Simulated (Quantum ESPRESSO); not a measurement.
# Rhodium: vibrational entropy S against temperature, fitted and tested on a withheld row

The database entry behind the starting cell differs from later determinations by our own check (an axis about 0.2 % short against later determinations), so it need not match the best structure at ambient conditions.

System: Rhodium, 1 Rh in the cell, space group Fm-3m. Cell as run: a = 2.710, b = 2.710, c = 2.710 Å, angles 60.0, 60.0, 60.0°, 1 atoms. From the study “Rhodium (Fm-3m): electron-phonon coupling”.

Method: DFT PBE, scalar-relativistic, plane waves, PseudoDojo norm-conserving pseudopotentials (Quantum ESPRESSO 7.5). Settings shared by all rows: cutoff 88 Ry, 16×16×16 k-mesh, Marzari-Vanderbilt occupations, smearing width 0.02 Ry, 4×4×4 q-mesh, acoustic sum rule “crystal”, DOS mesh 20×20×20. These are harmonic frequencies at zero temperature: anharmonic shifts and linewidths and thermal expansion are left out.

Harmonic thermodynamic functions per atom, summed over the density of states scaled to three modes an atom; melting is ignored.

Results; the value marked ? is withheld:

| temperature (K) | vibrational entropy S (J/mol-atom/K) |
| --- | --- |
| 0 | 0.00 |
| 50 | 1.87 |
| 100 | 9.18 |
| 200 | 22.56 |
| 300 | 31.83 |
| 400 | ? |
| 500 | 44.13 |
| 600 | 48.60 |
| 700 | 52.40 |
| 800 | 55.70 |
| 900 | 58.62 |
| 1000 | 61.23 |

Fit the rows given and predict the vibrational entropy S at temperature = 400 K.

**Law.** At high temperature the harmonic entropy is S = 3R [ln(T/θ₀) + 1] + b/T², with kθ₀ the geometric mean of ħω, so S − 3R ln T is a straight line in 1/T² (3R = 24.943 J/(mol K), T in K). Only rows from 300 K up are used. In symbols, S − 3R ln T = c0 + c1 (10⁴/T²), with vibrational entropy S in J/mol-atom/K.

**Fit.** Least squares on 7 rows: the means are 0.0338953 for 10⁴/T² and -110.922 for S − 3R ln T; the sums about the means are Sxx = 0.00758787 and Sxy = 0.0472656. So c1 = Sxy/Sxx = 6.2291 and c0 = -110.922 − c1 × 0.0338953 = -111.134.

| temperature (K) | 10⁴/T² | S − 3R ln T | computed | fit | computed − fit |
| --- | --- | --- | --- | --- | --- |
| 300 | 0.11111 | -110.4417 | 31.83 | 31.830 | 0.000 |
| 500 | 0.04 | -110.8835 | 44.13 | 44.129 | 0.001 |
| 600 | 0.027778 | -110.9612 | 48.60 | 48.600 | 0.000 |
| 700 | 0.020408 | -111.0062 | 52.40 | 52.399 | 0.001 |
| 800 | 0.015625 | -111.0369 | 55.70 | 55.700 | 0.000 |
| 900 | 0.012346 | -111.0549 | 58.62 | 58.618 | 0.002 |
| 1000 | 0.01 | -111.0729 | 61.23 | 61.231 | -0.001 |

The intercept is 3R (1 − ln θ₀), so θ₀ = exp(1 − c0/3R) = 234 K, or 163 cm⁻¹.

**Prediction.** At temperature = 400 K, 10⁴/T² = 0.0625, the fit gives S − 3R ln T = -110.7447, so the law predicts 38.703 J/mol-atom/K. The computed value is 38.71 J/mol-atom/K, within one unit of its last digit of the prediction. The row lies between fitted rows, so this is an interpolation.

Measured cost of this study's runs, whether or not they are used above (PBE, Rh, 1 atom, k-mesh 16×16×16, cutoff 88 Ry, q-mesh 4×4×4), on shared hosts:

| program | run | hardware | wall time |
| --- | --- | --- | --- |
| Quantum ESPRESSO's ph.x | phonons by linear response | 4 MPI ranks of Arm Neoverse V1 | 62 min |
| Quantum ESPRESSO's matdyn.x | phonon density of states, Eliashberg function | 1 thread of Arm Neoverse V1 | 37 s |

Each time is that of one step. Some steps read the files of earlier runs, which need not all be listed here.

[Hosts, paths, dates, database ids (printed as entryN), source tags and the programs' standing remarks are cut or masked in the printed files.]
